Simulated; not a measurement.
# Charge state −2 of Cs_Al in AlN (F-43m)

How does the lattice of AlN (F-43m) respond to Cs_Al at charge −2, and which states lie at the filling edge? The model is a cell of 54 host atoms with 1 Al taken out and 1 Cs put in.

Method: plane-wave PAW DFT, r2SCAN; relaxation and single points of a defect supercell at fixed charge in a uniform background.

## (1) Set-up

The cell holds 54 atoms: 26 Al, 27 N and 1 Cs. Its edges and angles: a = 9.269 Å, b = 9.269 Å, c = 9.269 Å, α = 60.0°, β = 60.0°, γ = 60.0°. It derives from AlN (space group F-43m). Nearest the centre at fractional (0.333, 0.667, 0.667): Cs35 at 0.00 Å, N34 at 1.89 Å, N30 at 1.89 Å, N18 at 1.89 Å, N36 at 1.89 Å, Al23 at 3.09 Å, Al31 at 3.09 Å, Al5 at 3.09 Å. The cell carries charge −2.

Structure file:

```xyz
54
Lattice="0.0000 6.5542 6.5542 6.5542 0.0000 6.5542 6.5542 6.5542 0.0000" Properties=species:S:1:pos:R:3 pbc="T T T"
Al    0.0000    0.0000    0.0000
N     1.0924    1.0924    1.0924
Al    2.1847    2.1847    0.0000
N     3.2771    3.2771    1.0924
Al    4.3695    4.3695    0.0000
N     5.4618    5.4618    1.0924
Al    2.1847    0.0000    2.1847
N     3.2771    1.0924    3.2771
Al    4.3695    2.1847    2.1847
N     5.4618    3.2771    3.2771
Al    6.5542    4.3695    2.1847
N     7.6466    5.4618    3.2771
Al    4.3695    0.0000    4.3695
N     5.4618    1.0924    5.4618
Al    6.5542    2.1847    4.3695
N     7.6466    3.2771    5.4618
Al    8.7389    4.3695    4.3695
N     9.8313    5.4618    5.4618
Al    0.0000    2.1847    2.1847
N     1.0924    3.2771    3.2771
Al    2.1847    4.3695    2.1847
N     3.2771    5.4618    3.2771
Al    4.3695    6.5542    2.1847
N     5.4618    7.6466    3.2771
Al    2.1847    2.1847    4.3695
N     3.2771    3.2771    5.4618
Al    4.3695    4.3695    4.3695
N     5.4618    5.4618    5.4618
Al    6.5542    6.5542    4.3695
N     7.6466    7.6466    5.4618
Al    4.3695    2.1847    6.5542
N     5.4618    3.2771    7.6466
Al    6.5542    4.3695    6.5542
N     7.6466    5.4618    7.6466
Cs    8.7389    6.5542    6.5542
N     9.8313    7.6466    7.6466
Al    0.0000    4.3695    4.3695
N     1.0924    5.4618    5.4618
Al    2.1847    6.5542    4.3695
N     3.2771    7.6466    5.4618
Al    4.3695    8.7389    4.3695
N     5.4618    9.8313    5.4618
Al    2.1847    4.3695    6.5542
N     3.2771    5.4618    7.6466
Al    4.3695    6.5542    6.5542
N     5.4618    7.6466    7.6466
Al    6.5542    8.7389    6.5542
N     7.6466    9.8313    7.6466
Al    4.3695    4.3695    8.7389
N     5.4618    5.4618    9.8313
Al    6.5542    6.5542    8.7389
N     7.6466    7.6466    9.8313
Al    8.7389    8.7389    8.7389
N     9.8313    9.8313    9.8313
```

The host's dielectric constants go in as inputs: 4.64 for the electrons alone, 8.51 with the ions, computed on the host (DFPT, PBEsol, on the r2SCAN cell), and a cell off the functional's own equilibrium shifts the ionic part.

The cell's shortest repeat is 9.3 Å.

## (2) Geometry, r2SCAN

Random displacements of about 0.05 Å break the site symmetry at the start, so that the relaxation can reach a distorted minimum if there is one. Forces are taken at one point at (¼, ¼, ¼). The cell holds 2 electrons more than the neutral one, with a uniform background that keeps it neutral on the whole.

The input, qm2.relax/input.yaml:

```yaml
crystal:
  lattice:
    - [0.0, 6.55418986, 6.55418986]
    - [6.55418986, 0.0, 6.55418986]
    - [6.55418986, 6.55418986, 0.0]
  atoms:
    - { symbol: Al, position: [0.0, 0.0, 0.0] }
    - { symbol: "N", position: [0.08333333, 0.08333333, 0.08333333] }
    - { symbol: Al, position: [0.0, 0.0, 0.33333333] }
    - { symbol: "N", position: [0.08333333, 0.08333333, 0.41666667] }
    - { symbol: Al, position: [0.0, 0.0, 0.66666667] }
    - { symbol: "N", position: [0.08333333, 0.08333333, 0.75] }
    - { symbol: Al, position: [0.0, 0.33333333, 0.0] }
    - { symbol: "N", position: [0.08333333, 0.41666667, 0.08333333] }
    - { symbol: Al, position: [0.0, 0.33333333, 0.33333333] }
    - { symbol: "N", position: [0.08333333, 0.41666667, 0.41666667] }
    - { symbol: Al, position: [0.0, 0.33333333, 0.66666667] }
    - { symbol: "N", position: [0.08333333, 0.41666667, 0.75] }
    - { symbol: Al, position: [0.0, 0.66666667, 0.0] }
    - { symbol: "N", position: [0.08333333, 0.75, 0.08333333] }
    - { symbol: Al, position: [0.0, 0.66666667, 0.33333333] }
    - { symbol: "N", position: [0.08333333, 0.75, 0.41666667] }
    - { symbol: Al, position: [0.0, 0.66666667, 0.66666667] }
    - { symbol: "N", position: [0.08333333, 0.75, 0.75] }
    - { symbol: Al, position: [0.33333333, 0.0, 0.0] }
    - { symbol: "N", position: [0.41666667, 0.08333333, 0.08333333] }
    - { symbol: Al, position: [0.33333333, 0.0, 0.33333333] }
    - { symbol: "N", position: [0.41666667, 0.08333333, 0.41666667] }
    - { symbol: Al, position: [0.33333333, 0.0, 0.66666667] }
    - { symbol: "N", position: [0.41666667, 0.08333333, 0.75] }
    - { symbol: Al, position: [0.33333333, 0.33333333, 0.0] }
    - { symbol: "N", position: [0.41666667, 0.41666667, 0.08333333] }
    - { symbol: Al, position: [0.33333333, 0.33333333, 0.33333333] }
    - { symbol: "N", position: [0.41666667, 0.41666667, 0.41666667] }
    - { symbol: Al, position: [0.33333333, 0.33333333, 0.66666667] }
    - { symbol: "N", position: [0.41666667, 0.41666667, 0.75] }
    - { symbol: Al, position: [0.33333333, 0.66666667, 0.0] }
    - { symbol: "N", position: [0.41666667, 0.75, 0.08333333] }
    - { symbol: Al, position: [0.33333333, 0.66666667, 0.33333333] }
    - { symbol: "N", position: [0.41666667, 0.75, 0.41666667] }
    - { symbol: Cs, position: [0.33333333, 0.66666667, 0.66666667] }
    - { symbol: "N", position: [0.41666667, 0.75, 0.75] }
    - { symbol: Al, position: [0.66666667, 0.0, 0.0] }
    - { symbol: "N", position: [0.75, 0.08333333, 0.08333333] }
    - { symbol: Al, position: [0.66666667, 0.0, 0.33333333] }
    - { symbol: "N", position: [0.75, 0.08333333, 0.41666667] }
    - { symbol: Al, position: [0.66666667, 0.0, 0.66666667] }
    - { symbol: "N", position: [0.75, 0.08333333, 0.75] }
    - { symbol: Al, position: [0.66666667, 0.33333333, 0.0] }
    - { symbol: "N", position: [0.75, 0.41666667, 0.08333333] }
    - { symbol: Al, position: [0.66666667, 0.33333333, 0.33333333] }
    - { symbol: "N", position: [0.75, 0.41666667, 0.41666667] }
    - { symbol: Al, position: [0.66666667, 0.33333333, 0.66666667] }
    - { symbol: "N", position: [0.75, 0.41666667, 0.75] }
    - { symbol: Al, position: [0.66666667, 0.66666667, 0.0] }
    - { symbol: "N", position: [0.75, 0.75, 0.08333333] }
    - { symbol: Al, position: [0.66666667, 0.66666667, 0.33333333] }
    - { symbol: "N", position: [0.75, 0.75, 0.41666667] }
    - { symbol: Al, position: [0.66666667, 0.66666667, 0.66666667] }
    - { symbol: "N", position: [0.75, 0.75, 0.75] }
  host:
    repeats: [3, 3, 3]
    atoms:
      - { symbol: Al, position: [0.0, 0.0, 0.0] }
      - { symbol: "N", position: [0.25, 0.25, 0.25] }
total_charge: -2
basis:
  ecutwfc: 500
  xc_grid: 2
hamiltonian:
  xc: r2scan
  pseudopotentials: { kind: paw, paw: { folder: soft_1 } }
kpoints:
  mp_grid: { grid: [1, 1, 1], shift: [0.25, 0.25, 0.25] }
scf:
  occupations: { method: fixed }
  max_iter: 60
output:
  forces: true
  charged_corrections:
    epsilon: 4.64
    static_epsilon: 8.51
    defect_position: [0.333333, 0.666667, 0.666667]
relax:
  f_tol: 0.02
  max_steps: 80
  random_displacement: { amplitude: 0.05, seed: 3267 }
checkpoint:
  write: "../qm2.relax.run"
  compress: false
  write_wavefunctions: true
  write_every: 100000
```

Started as:

```console
dft run input.yaml --threads 4 --pin off --max-ram 7536MiB --backend cpu --events-out ev --progress --plain --runs-dir out
```

Numbers of over 12 decimals in the logs are rounded to 6 here.

Output:

```text
[... repeated set-up lines and file paths are left out, and long positions are rounded to six places ...]
Engine: dft, aarch64-unknown-linux-gnu
Pseudopotentials: kind: paw
Pseudopotential: Al, paw, valence charge 3, recommended cutoff 500 eV (meta_gga), soft_1/Al.paw
Pseudopotential: N, paw, valence charge 5, recommended cutoff 500 eV (meta_gga), soft_1/N.paw
Pseudopotential: Cs, paw, valence charge 9, recommended cutoff 500 eV (meta_gga), soft_1/Cs.paw
Functional definition: r2SCAN
  parameter k0 = 0.174
  parameter k1 = 0.065
  parameter a1 = 4.9479
  exchange = r2scan_x(k0 = k0, k1 = k1, a1 = a1)
  correlation = r2scan_c
Crystal: 54 atoms, lattice volume = 563.102 Å³
Basis set: ecut = 500 eV, 14331 PW (Γ), exchange–correlation on 144×144×144 points (8 copies of the dense FFT grid, shifted against one another)
Bands: 166, of which v1, the nominal top of the filled ones, is band 112 counted from 1 (111 counted from 0)
Symmetry: 1 space group operations
k-points: 1
Non-local potential: Al, projectors of the file, l = 0: 2, l = 1: 2, l = 2: 1
Non-local potential: N, projectors of the file, l = 0: 2, l = 1: 2, l = 2: 1
Non-local potential: Cs, projectors of the file, l = 0: 3, l = 1: 2, l = 2: 2, l = 3: 2
PAW form: soft (Blöchl's): semilocal exchange-correlation on the pseudo side does not see the compensation charge
PAW frozen core: Al, regenerated for the run's functional (the file was generated under x = pbe(κ = 0.804, μ = 0.219515), c = pbe(β = 0.066725))
PAW frozen core: N, regenerated for the run's functional (the file was generated under x = pbe(κ = 0.804, μ = 0.219515), c = pbe(β = 0.066725))
PAW frozen core: Cs, regenerated for the run's functional (the file was generated under x = pbe(κ = 0.804, μ = 0.219515), c = pbe(β = 0.066725))
PAW one-centre angular grid: Al, 302 points (default); XC on 160 Gauss nodes
PAW one-centre angular grid: N, 302 points (default); XC on 160 Gauss nodes
PAW one-centre angular grid: Cs, 302 points (default); XC on 160 Gauss nodes
Initial density: superposition of atomic densities (chi_scale 0.1, normalization cell, long waves kept (reshape's long-wave potential 0.08 eV rms))
Initial wavefunctions: pseudopotential atomic-orbital guess
Functional: x = r2scan, c = r2scan; τ floored in thin density (d = 2e-4 eV/Å³)
SCF iter   1: F=—  HF=-30193.913003 eV  |F-HF|=—  |Δ(HF+E_count)|=         —  Δρ=1.30e-1  dr2=1.33e2  dr2_τ=1.50e1  ethr=3.10e-3  ⟨swp⟩=5.0  Hψ=574  notcnv=0  defer=50
preconditioner: auto → Resta (q_TF=auto, 2.340 Å⁻¹)  ε∞=3.4  [insulator: Δε(μ)=3.012 eV  Ē_g=15.142 eV  n_scr=112 (ndim 8)  ℏωp=23.3 eV  f_vac=0.000  ε∞_Penn≈3.4]
SCF iter   2: F=—  HF=-30164.221116 eV  |F-HF|=—  |Δ(HF+E_count)|=    2.97e1  Δρ=4.71e-2  dr2=8.59e0  dr2_τ=2.86e0  ethr=3.10e-3  ⟨swp⟩=3.0  Hψ=298  notcnv=0  defer=51
SCF iter   3: F=—  HF=-30166.332302 eV  |F-HF|=—  |Δ(HF+E_count)|=    2.11e0  Δρ=2.44e-2  dr2=2.32e0  dr2_τ=1.53e-1  ethr=3.10e-3  ⟨swp⟩=3.0  Hψ=287  notcnv=0  defer=50
SCF iter   4: F=—  HF=-30166.698104 eV  |F-HF|=—  |Δ(HF+E_count)|=   3.66e-1  Δρ=9.22e-3  dr2=8.46e-1  dr2_τ=9.16e-2  ethr=1.04e-3  ⟨swp⟩=3.0  Hψ=288  notcnv=0  defer=50
SCF iter   5: F=—  HF=-30166.575719 eV  |F-HF|=—  |Δ(HF+E_count)|=   1.22e-1  Δρ=1.63e-3  dr2=1.50e-2  dr2_τ=1.19e-3  ethr=3.78e-4  ⟨swp⟩=3.0  Hψ=205  notcnv=0  defer=52
SCF iter   6: F=—  HF=-30166.578646 eV  |F-HF|=—  |Δ(HF+E_count)|=   2.93e-3  Δρ=5.56e-4  dr2=1.25e-3  dr2_τ=1.12e-4  ethr=6.70e-6  ⟨swp⟩=3.0  Hψ=288  notcnv=0  defer=52
SCF iter   7: F=—  HF=-30166.579350 eV  |F-HF|=—  |Δ(HF+E_count)|=   7.04e-4  Δρ=1.44e-4  dr2=1.17e-4  dr2_τ=1.59e-5  ethr=5.59e-7  ⟨swp⟩=2.0  Hψ=227  notcnv=0  defer=52
SCF iter   8: F=—  HF=-30166.579367 eV  |F-HF|=—  |Δ(HF+E_count)|=   1.71e-5  Δρ=5.74e-5  dr2=1.92e-5  dr2_τ=2.96e-6  ethr=5.22e-8  ⟨swp⟩=2.0  Hψ=227  notcnv=0  defer=52
SCF iter   9: F=-30166.579367 eV  HF=-30166.579366 eV  |F-HF|=1.64e-7  |Δ(HF+E_count)|=   5.43e-7  Δρ=1.24e-5  dr2=7.30e-7  dr2_τ=1.05e-7  ethr=4.46e-9  ⟨swp⟩=4.0  Hψ=478  notcnv=0
SCF 1 converged in 9 iterations: F = -30166.579367 eV  dr2 = 7.30e-7
  greatest PAW one-centre occupation: 0.945 electrons in one spin orbital (limit 2), on the Cs atom at site 34 (counted from 0), in its partial waves of l = 0
relax step   1: F+E_penalty+E_count = -30166.57936663 eV  Δ(F+E_penalty+E_count) = +0.000e0 eV  max|allowed force component| = 9.139e0 eV/Å  Δτ_max = 0.0000 Å  (9 SCF iters, dr2 threshold 1.00e-5 eV, accepted)
[... the SCF cycles and remarks between the steps are left out from here to the last step ...]
relax step   2: F+E_penalty+E_count = -30174.47530659 eV  Δ(F+E_penalty+E_count) = -7.896e0 eV  max|allowed force component| = 5.462e0 eV/Å  Δτ_max = 0.1949 Å  (6 SCF iters, dr2 threshold 1.00e-4 eV, accepted)
relax step   3: F+E_penalty+E_count = -30178.75507675 eV  Δ(F+E_penalty+E_count) = -4.280e0 eV  max|allowed force component| = 1.819e0 eV/Å  Δτ_max = 0.1950 Å  (6 SCF iters, dr2 threshold 1.00e-4 eV, accepted)
relax step   4: F+E_penalty+E_count = -30179.61643056 eV  Δ(F+E_penalty+E_count) = -8.614e-1 eV  max|allowed force component| = 3.150e-1 eV/Å  Δτ_max = 0.1649 Å  (6 SCF iters, dr2 threshold 1.00e-4 eV, accepted)
relax step   5: F+E_penalty+E_count = -30179.65488982 eV  Δ(F+E_penalty+E_count) = -3.846e-2 eV  max|allowed force component| = 1.572e-1 eV/Å  Δτ_max = 0.0235 Å  (5 SCF iters, dr2 threshold 6.20e-6 eV, accepted)
relax step   6: F+E_penalty+E_count = -30179.65382706 eV  Δ(F+E_penalty+E_count) = +1.063e-3 eV  max|allowed force component| = 1.351e-1 eV/Å  Δτ_max = 0.0224 Å  (5 SCF iters, dr2 threshold 1.54e-6 eV, rejected (line search))
relax step   7: F+E_penalty+E_count = -30179.65778426 eV  Δ(F+E_penalty+E_count) = -2.894e-3 eV  max|allowed force component| = 5.411e-2 eV/Å  Δτ_max = 0.0112 Å  (6 SCF iters, accepted)
relax step   8: F+E_penalty+E_count = -30179.65607466 eV  Δ(F+E_penalty+E_count) = +1.710e-3 eV  max|allowed force component| = 1.364e-1 eV/Å  Δτ_max = 0.0233 Å  (6 SCF iters, rejected (line search))
SCF iter   1: F=—  HF=-30179.658005 eV  |F-HF|=—  |Δ(HF+E_count)|=         —  Δρ=6.24e-4  dr2=2.44e-3  dr2_τ=5.03e-3  ethr=1.21e-5  ⟨swp⟩=5.0  Hψ=335  notcnv=0  defer=52
SCF iter   2: F=—  HF=-30179.658705 eV  |F-HF|=—  |Δ(HF+E_count)|=   7.00e-4  Δρ=3.33e-4  dr2=5.56e-4  dr2_τ=2.02e-5  ethr=1.09e-6  ⟨swp⟩=2.0  Hψ=286  notcnv=0  defer=51
SCF iter   3: F=—  HF=-30179.658630 eV  |F-HF|=—  |Δ(HF+E_count)|=   7.51e-5  Δρ=1.03e-4  dr2=5.99e-5  dr2_τ=1.10e-5  ethr=2.48e-7  ⟨swp⟩=2.0  Hψ=228  notcnv=0  defer=50
SCF iter   4: F=—  HF=-30179.658396 eV  |F-HF|=—  |Δ(HF+E_count)|=   2.33e-4  Δρ=2.63e-5  dr2=2.78e-6  dr2_τ=2.24e-7  ethr=2.67e-8  ⟨swp⟩=2.0  Hψ=204  notcnv=0  defer=50
SCF iter   5: F=—  HF=-30179.658398 eV  |F-HF|=—  |Δ(HF+E_count)|=   1.60e-6  Δρ=7.66e-6  dr2=2.95e-7  dr2_τ=4.74e-8  ethr=1.24e-9  ⟨swp⟩=2.0  Hψ=228  notcnv=0  defer=50
SCF iter   6: F=-30179.658398 eV  HF=-30179.658398 eV  |F-HF|=4.46e-9  |Δ(HF+E_count)|=   2.00e-8  Δρ=1.94e-6  dr2=1.74e-8  dr2_τ=2.61e-9  ethr=4.46e-11  ⟨swp⟩=4.0  Hψ=478  notcnv=0
SCF 9 converged in 6 iterations: F = -30179.658398 eV  dr2 = 1.74e-8
relax step   9: F+E_penalty+E_count = -30179.65839782 eV  Δ(F+E_penalty+E_count) = -6.136e-4 eV  max|allowed force component| = 1.272e-2 eV/Å  Δτ_max = 0.0060 Å  (6 SCF iters, accepted)
NSCF: frozen V_eff on 1 k-points
the band table was solved once a step of the walk had ended and its energy, with any forces and stress, was formed, with the checks that follow a solve (941 applications of the Hamiltonian). They found nothing against the state; [...]
iter 1 solved again at ethr=7.71e-12 eV; its pass at ethr=3.10e-3 eV (dr2=1.73e-8 eV) is discarded
SCF iter   1: F=—  HF=-30179.658398 eV  |F-HF|=—  |Δ(HF+E_count)|=         —  Δρ=1.93e-6  dr2=1.73e-8  dr2_τ=2.61e-9  ethr=7.71e-12  ⟨swp⟩=1.0  Hψ=461  notcnv=0
SCF iter   2: F=-30179.658398 eV  HF=-30179.658398 eV  |F-HF|=1.73e-9  |Δ(HF+E_count)|=  9.31e-10  Δρ=8.13e-7  dr2=2.60e-9  dr2_τ=3.83e-10  ethr=7.71e-12  ⟨swp⟩=3.0  Hψ=394  notcnv=0
SCF 10 converged in 2 iterations: F = -30179.658398 eV  dr2 = 2.60e-9
NSCF: frozen V_eff on 1 k-points
the band table was solved once a step of the walk had ended and its energy, with any forces and stress, was formed, with the checks that follow a solve (629 applications of the Hamiltonian). They found nothing against the state; [...]
SCF converged after 2 iterations
Free energy (F): -30179.658398 eV
Harris-Foulkes:  -30179.658398 eV  (|F-HF|=1.73e-9)
Internal energy: -30179.658398 eV  (E = F + TS)
E sigma→0 (E₀):  -30179.658398 eV
Fermi energy:    9.345492 eV
--- Per-component energies (eV) ---
  E_band       = 413.122888
  E_kinetic    = 4457.653082
  E_local      = -5728.155794  (includes V_loc(G=0)·N_el)
  E_nonlocal   = 1201.192544
  E_hartree    = 2162.215965
  E_xc         = -2764.854168
  E_vxc        = -3345.313530  (∫ρ·V_xc dr)
  E_paw        = -20953.264533  (= ΣΔE_a)
  E_vpaw       = -673.484695  (= ΣTr[D̂ρ^β])
  E_aug_tail   = -0.000151  (compensation charges beyond the density's cutoff)
  E_vtau       = 176.799385  (kinetic-family band-sum trace: ∫τ·v_τ [+ j·A + Jᵃ·Aᵃ] dr)
  E_ewald      = -8552.134164
  E_core_change = -2.311180  (= ΣΔE_core)
  E_smearing   = -0.000000  (= −TS)
  E_closure    = -0.000000  (closes the sum)
  E_deformation_potential = -35.726139  (in the stress; not in F)
  Σ components = -30179.658398   (vs F -30179.658398, Δ=0.00e0)
--- Forces (eV/Å), atoms counted from 1 ---
  atom   1  Al     0.00054467    -0.00057991    -0.00175644
  atom   2  N      0.00104616     0.00048446     0.00067820
  [... 2 atoms left out ...]
  atom   5  Al    -0.00437182    -0.00223765    -0.00024021
  [... 7 atoms left out ...]
  atom  13  Al    -0.00332798    -0.00067612    -0.00626989
  [... 4 atoms left out ...]
  atom  18  N      0.00341285     0.00252533     0.00203711
  [... 4 atoms left out ...]
  atom  23  Al    -0.00384945    -0.00278547    -0.00463903
  [... 6 atoms left out ...]
  atom  30  N     -0.00068298     0.00013733    -0.00030703
  atom  31  Al    -0.00210817    -0.00288146    -0.00393946
  [... 2 atoms left out ...]
  atom  34  N      0.00201004     0.00298057    -0.00193213
  atom  35  Cs    -0.00308374    -0.00422599    -0.00085017
  atom  36  N      0.00084531     0.00198820     0.00073992
  [... 16 atoms left out ...]
  atom  53  Al    -0.00150875    -0.00272081    -0.00336131
  [... 1 atom left out ...]
  max |Σ_I F_I| component: 1.89e-2 eV/Å
--- Charged-cell corrections in eV (Makov–Payne, q = -2.000 e, ε = 8.510) ---
  F (periodic)     = -30179.658398  (uncorrected; the corrections below are reported, never added to it)
  E_corr1          = +1.183667  (monopole, q²α_M/2εL)
  F Makov-Payne    = -30178.474731  (F + E_corr1; no measured alignment; for a localised charge, not one spread in a band: unchecked)
  no potential alignment in this run, which stands beside a crystal: run the host's input off dft write-host-input, and read the two finished runs by dft place-levels (neither reads a slab, a wire or a sheet, whose cell leaves a vacuum)
--- Band table (eV) ---
  k-point 0: bands = ["-12.0802", "-8.5672", "-7.8654", "-7.4874", [... 158 left out ...] "18.8003", "18.8006", "18.8111", "18.9261"]
--- Relaxed structure (9 steps of the walk, 7 accepted, 0 SCFs on fresh bases) ---
  F+E_penalty+E_count = -30179.65839782 eV   max|allowed force component| = 1.272e-2 eV/Å
  atoms:
    - { symbol: Al, position: [-0.000553, -0.001125, 0.000351] }
    - { symbol: N, position: [0.082372, 0.083213, 0.084701] }
    [... 2 atoms left out ...]
    - { symbol: Al, position: [-0.007342, 0.001612, 0.670272] }
    [... 7 atoms left out ...]
    - { symbol: Al, position: [-0.007272, 0.668803, 0.003022] }
    [... 4 atoms left out ...]
    - { symbol: N, position: [0.016020, 0.772663, 0.774088] }
    [... 4 atoms left out ...]
    - { symbol: Al, position: [0.334706, 0.000557, 0.670237] }
    [... 6 atoms left out ...]
    - { symbol: N, position: [0.438590, 0.350122, 0.774090] }
    - { symbol: Al, position: [0.334727, 0.668763, 0.001976] }
    [... 2 atoms left out ...]
    - { symbol: N, position: [0.438650, 0.772702, 0.351410] }
    - { symbol: Cs, position: [0.330865, 0.664954, 0.666286] }
    - { symbol: N, position: [0.437153, 0.771195, 0.772620] }
    [... 16 atoms left out ...]
    - { symbol: Al, position: [0.666512, 0.668736, 0.670229] }
    [... 1 atom left out ...]
```

The job ended after 78 s (4 threads of Arm Neoverse V1, shared host; peak memory 1.2 GiB).

The steps of the relaxation:

```csv
step,energy less that of the first step (eV),largest force component (eV/Å)
1,0.0000,9.1387
2,-7.8959,5.4623
3,-12.1757,1.8194
4,-13.0371,0.3150
5,-13.0755,0.1572
6,-13.0745,0.1351
7,-13.0784,0.0541
8,-13.0767,0.1364
9,-13.0790,0.0127
```

Relaxation steps 6, 8 were tried and not accepted.

The atoms that moved most (Å, from the sites as typed, ahead of the random displacement, the mean shift of all atoms taken out):

```csv
atom,dx,dy,dz,length
N34,-0.286,-0.286,0.300,0.503
N18,0.300,-0.285,-0.285,0.503
N30,-0.285,0.299,-0.285,0.502
N36,0.280,0.280,0.281,0.486
Al33,-0.025,-0.025,0.038,0.052
Al17,0.038,-0.025,-0.025,0.052
Al29,-0.025,0.038,-0.025,0.052
Al5,0.027,-0.027,-0.030,0.049
```

The largest force component ends at 0.0127 eV/Å, within the tolerance of 0.02 eV/Å. The energy fell by 13.08 eV, counted from the randomly displaced start.

Neighbours of Cs35 at the end:

```csv
atom,distance (Å)
N30,2.383
N18,2.383
N34,2.383
N36,2.413
Al33,3.097
Al17,3.097
Al29,3.097
Al21,3.127
Al51,3.128
Al5,3.128
Al13,3.128
Al47,3.128
Al25,3.128
Al23,3.147
Al53,3.147
Al31,3.147
```

(Continued in part 2 of 2.)

[Logs are printed without paths, hosts, clocks, repeated set-up lines and the standing remarks that a program may print on its own settings, such as how far it seeks lower states.]

[Hosts, paths, dates, database ids (printed as entryN), source tags and the programs' standing remarks are cut or masked in the printed files.]

[A defect's name tells the site on which it was built; relaxed atoms can leave that site.]

[For some hosts the program warned that the k-mesh of the response run may be too coarse for force constants and the static dielectric constant; such warnings are not shown here.]
